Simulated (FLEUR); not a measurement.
# CrAgSe2: which magnetic order is lowest

Aim: find out whether CrAgSe2 carries moments, and which collinear order costs least.

Program: FLEUR MaX-R8.1. Level of theory: PBE with U = 3.5 eV on Cr d; all-electron FLAPW, Dirac cores, scalar-relativistic bands. Results are calculated unless marked as measured.

**Measured values to reproduce.**

For AgCrSe2, hexagonal delafossite-type, polar R3m (vapor-transport single crystal), “The planar triangular S=3/2 magnet AgCrSe2: magnetic frustration, short range correlations, and field tuned anisotropic cycloidal magnetic order” (2021, arxiv:2109.02582) gives, by pulsed-field magnetization: moment (saturation moment per Cr, field perpendicular to c above 23.7 T) 2.8 μB [field-polarized saturation moment in high pulsed field, not the zero-field ordered moment].

## 1. Starting point

The structure is trigonal, space group R3m (No. 160). The conventional cell has a = 3.682 Å, b = 3.682 Å, c = 21.230 Å, α = 90.00°, β = 90.00°, γ = 120.00°. Nearest to Cr lie 6 Se at 2.46 to 2.59 Å. Nearest to Ag lie 4 Se at 2.46 to 2.85 Å. Se has 1 Ag at 2.46 Å and 3 Cr at 2.59 Å nearest. Nearest to Se lie 3 Cr at 2.46 Å and 3 Ag at 2.85 Å. Farther neighbours and most contacts between anions are not listed.

## 2. Start 1: ferro +

The parallel start is the test of whether parallel moments hold. The U counters the self-interaction that shrinks the moments of a localised shell.

inpgen writes inp.xml from crystal.txt; cutoffs, mixing, functional, smearing and local orbitals are then set in the file. The k list default-1 (kpts.xml, not shown) is a Γ-centred 8×8×8 mesh; where the ranks do not divide the number of points, some are split in two of half the weight.

inp.xml

```
<?xml version="1.0" encoding="UTF-8" standalone="no"?>
<fleurInput fleurInputVersion="0.39">
   <comment>
      CrAgSe2
   </comment>
   <calculationSetup>
      <cutoffs Kmax="3.61" Gmax="10.8" GmaxXC="10.8" numbands="0"/>
      <scfLoop itmax="120" minDistance="0.0001" maxIterBroyd="15" imix="Anderson" alpha="0.05" precondParam="0.0" spinf="2.0" sdNocoIR="T"/>
      <coreElectrons ctail="T" frcor="F" kcrel="0" coretail_lmax="0"/>
      <xcFunctional name="pbe" relativisticCorrections="F"/>
      <magnetism jspins="2"/>
      <soc l_soc="F" theta="0.0" phi="0.0" spav="F"/>
      <expertModes spex="0" secvar="F"/>
      <geometryOptimization l_f="F" forcealpha="1.0" forcemix="BFGS" epsdisp="0.00001" epsforce="0.00001"/>
      <ldaU l_linMix="F" mixParam="0.05" spinf="1.0"/>
   </calculationSetup>
   <cell>
      <bzIntegration valenceElectrons="63.0" mode="hist" fermiSmearingEnergy="0.00183747">
         <kPointListSelection listName="default-1"/>
         <xi:include xmlns:xi="http://www.w3.org/2001/XInclude" href="kpts.xml"> </xi:include>
      </bzIntegration>
      <xi:include xmlns:xi="http://www.w3.org/2001/XInclude" href="sym.xml"> </xi:include>
      <bulkLattice scale="1.0">
         <bravaisMatrix>
            <row-1>    3.4789857954263943     2.0085933854969782    13.3729618751489916</row-1>
            <row-2>   -3.4789857954263943     2.0085933854969782    13.3729618751489916</row-2>
            <row-3>    0.0000000000000000    -4.0171867709939564    13.3729618751489916</row-3>
         </bravaisMatrix>
      </bulkLattice>
   </cell>
   <atomSpecies>
      <species name="Chromium (3.001" element="Cr" atomicNumber="24">
         <mtSphere radius="2.27" gridPoints="751" logIncrement="0.016"/>
         <atomicCutoffs lmax="8" lnonsphr="6"/>
         <electronConfig flipSpins="F">
            <coreConfig>(1s1/2) (2s1/2) (2p1/2) (2p3/2)</coreConfig>
            <valenceConfig>(3s1/2) (3p1/2) (3p3/2) (4s1/2) (3d3/2) (3d5/2)</valenceConfig>
            <stateOccupation state="(4s1/2)" spinUp="0.5" spinDown="0.5"/>
            <stateOccupation state="(3d3/2)" spinUp="1.0005" spinDown="0.9995"/>
            <stateOccupation state="(3d5/2)" spinUp="3.0" spinDown="0.0"/>
         </electronConfig>
         <energyParameters s="4" p="4" d="3" f="4"/>
         <ldaU l="2" U="3.5" J="0.0" l_amf="F"/>
         <lo type="SCLO" l="0" n="3" eDeriv="0"/>
         <lo type="SCLO" l="1" n="3" eDeriv="0"/>
      </species>
      <species name="Silver (Ag)" element="Ag" atomicNumber="47">
         <mtSphere radius="2.27" gridPoints="751" logIncrement="0.017"/>
         <atomicCutoffs lmax="8" lnonsphr="6"/>
         <electronConfig flipSpins="F">
            <coreConfig>(1s1/2) (2s1/2) (2p1/2) (2p3/2) (3s1/2) (3p1/2) (3p3/2) (4s1/2) (3d3/2) (3d5/2)</coreConfig>
            <valenceConfig>(4p1/2) (4p3/2) (5s1/2) (4d3/2) (4d5/2)</valenceConfig>
            <stateOccupation state="(5s1/2)" spinUp="0.500000" spinDown="0.500000"/>
         </electronConfig>
         <energyParameters s="5" p="5" d="4" f="4"/>
         <lo type="SCLO" l="1" n="4" eDeriv="0"/>
      </species>
      <species name="Selenium (Se)" element="Se" atomicNumber="34">
         <mtSphere radius="2.27" gridPoints="751" logIncrement="0.017"/>
         <atomicCutoffs lmax="8" lnonsphr="6"/>
         <electronConfig flipSpins="F">
            <coreConfig>(1s1/2) (2s1/2) (2p1/2) (2p3/2) (3s1/2) (3p1/2) (3p3/2)</coreConfig>
            <valenceConfig>(4s1/2) (3d3/2) (3d5/2) (4p1/2) (4p3/2)</valenceConfig>
            <stateOccupation state="(4p1/2)" spinUp="0.666667" spinDown="0.666667"/>
            <stateOccupation state="(4p3/2)" spinUp="1.333333" spinDown="1.333333"/>
         </electronConfig>
         <energyParameters s="4" p="4" d="3" f="4"/>
      </species>
   </atomSpecies>
   <atomGroups>
      <atomGroup species="Chromium (3.001">
         <relPos label="                   1">.0000000000 .0000000000 .0000000000</relPos>
         <force calculate="T" relaxXYZ="TTT"/>
      </atomGroup>
      <atomGroup species="Silver (Ag)">
         <relPos label="                   2">.1480000000 .1480000000 .1480000000</relPos>
         <force calculate="T" relaxXYZ="TTT"/>
      </atomGroup>
      <atomGroup species="Selenium (Se)">
         <relPos label="                   3">.2640000000 .2640000000 .2640000000</relPos>
         <force calculate="T" relaxXYZ="TTT"/>
      </atomGroup>
      <atomGroup species="Selenium (Se)">
         <relPos label="                   4">-11.000/40.000 -11.000/40.000 -11.000/40.000</relPos>
         <force calculate="T" relaxXYZ="TTT"/>
      </atomGroup>
   </atomGroups>
   <output dos="F" band="F" slice="F">
      <bandDOS minEnergy="-.5*Htr" maxEnergy="0.5*Htr" sigma="0.015" storeEVData="T"/>
      <plotting iplot="0" polar="F">
         <plot TwoD="T" vec1="  1.0  0.0  0.0" vec2="  0.0  1.0  0.0" vec3="  0.0  0.0  1.0" zero="  0.0  0.0  0.0" file="plot"/>
      </plotting>
      <moessbauerParams electricFieldGradient="F" isomerShift="F" coreHyperfine="F" valenceHyperfine="F"/>
   </output>
</fleurInput>
```

crystal.txt

```
CrAgSe2
&input film=F cartesian=F /
1.84100000002  1.06290184559  7.07666666670
-1.84100000002  1.06290184559  7.07666666670
0.00000000000  -2.12580369118  7.07666666670
1.8897261246
1.0 1.0 1.0

4
24 0.00000000000  0.00000000000  0.00000000000 : 3.001
47 0.14800000000  0.14800000000  0.14800000000
34 0.26400000000  0.26400000000  0.26400000000
34 0.72500000000  0.72500000000  0.72500000000

&kpt div1=8 div2=8 div3=8 gamma=T /
```

Command:

```console
$ OMP_NUM_THREADS=1 inpgen -f crystal.txt > inpgen.log  # inp.xml is then edited as shown
$ OMP_NUM_THREADS=1 mpirun -n 4 fleur_MPI > fleur.log
```

The program printed:

```text
Welcome to FLEUR        (www.flapw.de)
      MaX-Release 8.1          (www.max-centre.eu)

 ========== k-point set info ==========
 Selected k-point list: default-1
 k-point list type: mesh
 0 x 0 x 0
 Number of k points: 68

 ------------Calculation Setup---------------------------
 Number of MPI-tasks      :            4
 Number of PE/node        :            4
 Number of OMP-threads    :            1
 k-points in parallel     :            4
 pe's per k-point         :            1
 No of k-point loops      :           17
 Eigenvalue solver        :       lapack
 Number of basis functions:          482
 Approximate size of matrices (H+S) per k-point:         0.007 GB
 --------------------------------------------------------
 no density matrix found ... skipping LDA+U
 Reset of history
 Iteration:     1   Distance:      16.25722084 me/bohr^3
 Iteration:     2   Distance:      14.81889908 me/bohr^3
 Iteration:     3   Distance:      12.32951049 me/bohr^3
 Iteration:     4   Distance:       8.85822148 me/bohr^3
 Iteration:     5   Distance:      12.91278511 me/bohr^3
 Iteration:     6   Distance:       4.40923545 me/bohr^3
 Iteration:     7   Distance:       1.49572544 me/bohr^3
 Iteration:     8   Distance:       1.22617019 me/bohr^3
 Iteration:     9   Distance:       0.68519565 me/bohr^3
 Iteration:    10   Distance:       0.41978055 me/bohr^3
 Iteration:    11   Distance:       0.37066921 me/bohr^3
 Iteration:    12   Distance:       0.14604280 me/bohr^3
 Iteration:    13   Distance:       0.12731184 me/bohr^3
 Iteration:    14   Distance:       0.11827532 me/bohr^3
 Iteration:    15   Distance:       0.06209318 me/bohr^3
 Iteration:    16   Distance:       0.04141228 me/bohr^3
 Iteration:    17   Distance:       0.03060831 me/bohr^3
 Iteration:    18   Distance:       0.01507087 me/bohr^3
 Iteration:    19   Distance:       0.00916237 me/bohr^3
 Iteration:    20   Distance:       0.00469972 me/bohr^3
 Iteration:    21   Distance:       0.00619421 me/bohr^3
 Iteration:    22   Distance:       0.00246474 me/bohr^3
 Iteration:    23   Distance:       0.00134611 me/bohr^3
 Iteration:    24   Distance:       0.00050576 me/bohr^3
 Iteration:    25   Distance:       0.00048230 me/bohr^3
 Iteration:    26   Distance:       0.00009438 me/bohr^3

 ********************************************************************
 Run finished successfully
 Stop message:
   all done
 ********************************************************************

--- out.xml (last complete iteration) ---
<iteration numberForCurrentRun="   26" overallNumber="   26">
         [... left out ...]
         <bandgap value="0.3430289147" units="eV"/>
         <sumValenceSingleParticleEnergies value="-51.6174317094" units="Htr"/>
         <FermiEnergy value="0.2509319709" units="Htr"/>
         <valenceDensity>
            <mtCharges spin="1">
               <mtCharge atomType="1" total="7.7596037" s="1.1257088" p="3.1235628" d="3.4957720" f="0.0125606"/>
               <mtCharge atomType="2" total="7.5792063" s="0.1029627" p="3.0420838" d="4.4291004" f="0.0042266"/>
               <mtCharge atomType="3" total="7.0067120" s="0.7566338" p="1.2387698" d="5.0033529" f="0.0059541"/>
               <mtCharge atomType="4" total="7.0685505" s="0.7567514" p="1.2962027" d="5.0055778" f="0.0075229"/>
            </mtCharges>
            <mtCharges spin="2">
               <mtCharge atomType="1" total="4.6264267" s="1.0928949" p="3.0946407" d="0.4236318" f="0.0126945"/>
               <mtCharge atomType="2" total="7.5974892" s="0.1048047" p="3.0439177" d="4.4435295" f="0.0043897"/>
               <mtCharge atomType="3" total="7.1719364" s="0.7597511" p="1.4063293" d="5.0009965" f="0.0036109"/>
               <mtCharge atomType="4" total="7.1722096" s="0.7598688" p="1.4069923" d="5.0012391" f="0.0031039"/>
            </mtCharges>
            <spinDependentCharge spin="1" total="33.0000361" interstitial="3.5859637" mtSpheres="29.4140724"/>
            <spinDependentCharge spin="2" total="29.9999639" interstitial="3.4319020" mtSpheres="26.5680619"/>
            <totalCharge value="63.0000000000"/>
         </valenceDensity>
         [... left out ...]
         <allElectronCharges>
            <spinDependentCharge spin="1" total="71.0000361" interstitial="3.5872053" mtSpheres="67.4128307"/>
            <spinDependentCharge spin="2" total="67.9999639" interstitial="3.4331446" mtSpheres="64.5668193"/>
            <totalCharge value="138.9999999744"/>
         </allElectronCharges>
         <magneticMomentsInMTSpheres units="muBohr">
            <globalMagMoment atomType="1" vec="0.00000   0.00000   3.13318"/>
            <localMagMoment atomType="1" vec="0.00000   0.00000   3.13318"/>
            <globalMagMoment atomType="2" vec="0.00000   0.00000  -0.01828"/>
            <localMagMoment atomType="2" vec="0.00000   0.00000  -0.01828"/>
            <globalMagMoment atomType="3" vec="0.00000   0.00000  -0.16522"/>
            <localMagMoment atomType="3" vec="0.00000   0.00000  -0.16522"/>
            <globalMagMoment atomType="4" vec="0.00000   0.00000  -0.10366"/>
            <localMagMoment atomType="4" vec="0.00000   0.00000  -0.10366"/>
         </magneticMomentsInMTSpheres>
         <moessbauerParams unitsHFF="kG" unitsIS="e/bohr^3" unitsEFG="Htr/bohr^2">
         </moessbauerParams>
         <totalEnergy value="   -11228.5886043271" units="Htr">
            <sumOfEigenvalues value="    -6606.1601312405">
               <coreElectrons value="-6554.5426995311"/>
               <valenceElectrons value="-51.6174317094"/>
            </sumOfEigenvalues>
            <densityCoulombPotentialIntegral value="-17722.5041053702"/>
            <densityEffectivePotentialIntegral value="-18210.1520980856"/>
            <chargeDenXCDenIntegral value="-374.5209495550"/>
            <FockExchangeEnergyValence value="0.0000000000"/>
            <FockExchangeEnergyCore value="0.0000000000"/>
            <atomTypeDependentContributions atomType="1">
               <electronNucleiInteractionDifferentMTs value="1248.1604761884"/>
               <MadelungTerm value="-10.2949803560"/>
            </atomTypeDependentContributions>
            <atomTypeDependentContributions atomType="2">
               <electronNucleiInteractionDifferentMTs value="6432.5466909843"/>
               <MadelungTerm value="-23.4758554863"/>
            </atomTypeDependentContributions>
            <atomTypeDependentContributions atomType="3">
               <electronNucleiInteractionDifferentMTs value="2924.3647301831"/>
               <MadelungTerm value="-17.0377789280"/>
            </atomTypeDependentContributions>
            <atomTypeDependentContributions atomType="4">
               <electronNucleiInteractionDifferentMTs value="2925.0163415093"/>
               <MadelungTerm value="-16.0897697221"/>
            </atomTypeDependentContributions>
            <dftUCorrection value="-0.1790544255"/>
            <tkbTimesEntropy value="0.0000083386"/>
            <freeEnergy value="-11228.5886126657"/>
            <extrapolationTo0K value="-11228.5886084964"/>
         </totalEnergy>
         <ldaUDensityMatrix>
            <densityMatrixFor spin="1" atomType="1" uIndex="1" l="2" U="3.50000000" J="0.00000000">
               (+0.73983,+0.00000) (+0.00000,+0.00000) (+0.00000,+0.00000) (+0.00099,+0.22520) (+0.00000,+0.00000)
               (+0.00000,+0.00000) (+0.56196,+0.00000) (+0.00000,+0.00000) (+0.00000,+0.00000) (+0.00099,-0.22520)
               (+0.00000,+0.00000) (+0.00000,+0.00000) (+0.89218,+0.00000) (+0.00000,+0.00000) (+0.00000,+0.00000)
               (+0.00099,-0.22520) (+0.00000,+0.00000) (+0.00000,+0.00000) (+0.56196,+0.00000) (+0.00000,+0.00000)
               (+0.00000,+0.00000) (+0.00099,+0.22520) (+0.00000,+0.00000) (+0.00000,+0.00000) (+0.73983,+0.00000)
            </densityMatrixFor>
            <densityMatrixFor spin="2" atomType="1" uIndex="1" l="2" U="3.50000000" J="0.00000000">
               (+0.07579,+0.00000) (+0.00000,+0.00000) (+0.00000,+0.00000) (-0.00067,-0.06580) (+0.00000,+0.00000)
               (+0.00000,+0.00000) (+0.12108,+0.00000) (+0.00000,+0.00000) (+0.00000,+0.00000) (-0.00067,+0.06580)
               (+0.00000,+0.00000) (+0.00000,+0.00000) (+0.02988,+0.00000) (+0.00000,+0.00000) (+0.00000,+0.00000)
               (-0.00067,+0.06580) (+0.00000,+0.00000) (+0.00000,+0.00000) (+0.12108,+0.00000) (+0.00000,+0.00000)
               (+0.00000,+0.00000) (-0.00067,-0.06580) (+0.00000,+0.00000) (+0.00000,+0.00000) (+0.07579,+0.00000)
            </densityMatrixFor>
         </ldaUDensityMatrix>
         <ldaUDensityMatrixConvergence>
            <distance spin="1" distance="0.000003"/>
            <distance spin="2" distance="0.000005"/>
         </ldaUDensityMatrixConvergence>
         <densityConvergence units="me/bohr^3">
            <chargeDensity spin="1" distance="0.0000613610"/>
            <chargeDensity spin="2" distance="0.0000638807"/>
            <overallChargeDensity distance="0.0000943810"/>
            <spinDensity distance="0.0000823654"/>
         </densityConvergence>
      </iteration>
```

Elapsed: 3.6 min, on 4 MPI ranks of Arm Neoverse V1, shared host; peak memory 0.4 GiB.

Spin moment in the muffin-tin sphere by atom:

```csv
atom,spin moment in the muffin-tin sphere (μB)
Cr1,3.13
Ag2,-0.02
Se3,-0.17
Se4,-0.10
```

Numbers from this step:

* free energy: -305545.4617 eV
* program's band gap on this mesh (in a metal only a level spacing): 0.3430 eV
* magnetization: 3.000 μB
* final state: ferromagnetic, with opposed induced moments

After 26 cycles the largest moment stands at 3.13 μB.

[end of part 1 of 3]

[Logs and program files are shortened in this print: banners, set-up blocks, solver, clock and traceback lines can be left out without a mark of their own.]

[Logs are printed without paths, hosts, clocks, repeated set-up lines and the standing remarks that a program may print on its own settings, such as how far it seeks lower states.]

[Hosts, paths, dates, database ids (printed as entryN), source tags and the programs' standing remarks are cut or masked in the printed files.]

[Where a cell is said to come from a database of computed structures, the database is the Materials Project.]
